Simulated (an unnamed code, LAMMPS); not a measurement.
# Gap against volume in glassy 63SiO2-14B2O3-11Na2O-11CaO (mol %) (111 atoms)

Density of this cell: 2.41 g/cm³. The cell holds 111 atoms: 22 Si, 10 B, 8 Na, 4 Ca and 67 O. Cell: a = 11.153 Å, b = 11.267 Å, c = 11.759 Å, α = 87.2°, β = 93.0°, γ = 91.0°. The starting structure: 111 atoms (22 Si, 10 B, 8 Na, 4 Ca, 67 O) placed at random at 2.33 g/cm³, melted at 3000 K for 20 ps at fixed volume with the Buckingham and Coulomb pair potential of Guillot and Sator (Geochim. Cosmochim. Acta 71, 1249 (2007)) with the boron terms of Wang et al. (J. Non-Cryst. Solids 498, 294 (2018)). Quenched from 3000 K to 300 K at 30 K/ps and fixed volume, held 10 ps at zero pressure.

Calculated with the unnamed code: Kohn-Sham DFT, PBE, PAW (set soft_2), plane waves; cutoff 420 eV, Γ point, gaussian smearing of 0.025 eV. The relaxed cell was scaled evenly and the atoms were relaxed at each volume. The gap is that between the highest filled and the lowest empty Kohn-Sham level on the run's k-points.

| volume (Å³/atom) | gap (eV) |
| --- | --- |
| 11.948 | 4.202 |
| 12.479 | 4.216 |
| 12.878 | 4.168 |
| 13.276 | 4.076 |
| 13.674 | ? |
| 14.073 | 3.800 |

**Question.** Fit a straight line in ln V to the rows given and interpolate to the withheld row.

Worked fit:

A volume deformation potential makes the spacing linear in u = ln(V/V0), with V0 = 13.276 Å³ the relaxed volume; v is the spacing.

| u = ln(V/V0) | v (eV) |
| --- | --- |
| -0.105361 | 4.2015 |
| -0.0618756 | 4.216 |
| -0.0304594 | 4.1682 |
| 0 | 4.0761 |
| 0.0582697 | 3.7998 |

With n = 5: mean u = -0.0278852, mean v = 4.09232, Σ(u − ū)² = 0.015365, Σ(u − ū)(v − v̄) = -0.038512. Slope b = -0.038512 / 0.015365 = -2.5066; intercept a = v̄ − b ū = 4.0224.

At the withheld volume u = 0.02956, and v = a + b u.

Prediction at 13.674: 3.948 eV. The run gave 3.970 eV, so the fit is low by 0.022 eV (0.54 % of the value).

The rows follow a line only loosely (correlation 0.91 in size over all rows, under the 0.97 asked here), so the slope of -2.51 eV is a mean trend and no deformation potential. Among the rows given, the largest miss of the fit is at 11.948, by 0.085 eV (20 % of the range of the table).

Limits: The table spans 16 % in volume, wide for a linear law. Semilocal functionals tend to put gaps under measured ones. Only the Γ point is sampled. Atoms move by up to 1.5 Å in these relaxations, so the structure changes along the series. Defect or tail levels can set the spacing of a disordered cell.

Measured cost of this study's runs, whether or not they are used above (unnamed code, PBE, Na8Ca4Si22B10O67, 111 atoms, k-mesh 1×1×1, cutoff 420 eV), all on 4 threads of Intel Xeon Platinum 8488C (Sapphire Rapids), shared host:

| run | runs | wall time |
| --- | --- | --- |
| SCF and DOS | 1 | 16 s |
| relaxation of atoms | 5 | 2.7 to 4.5 min each |

[Hosts, paths, dates, database ids (printed as entryN), source tags and the programs' standing remarks are cut or masked in the printed files.]
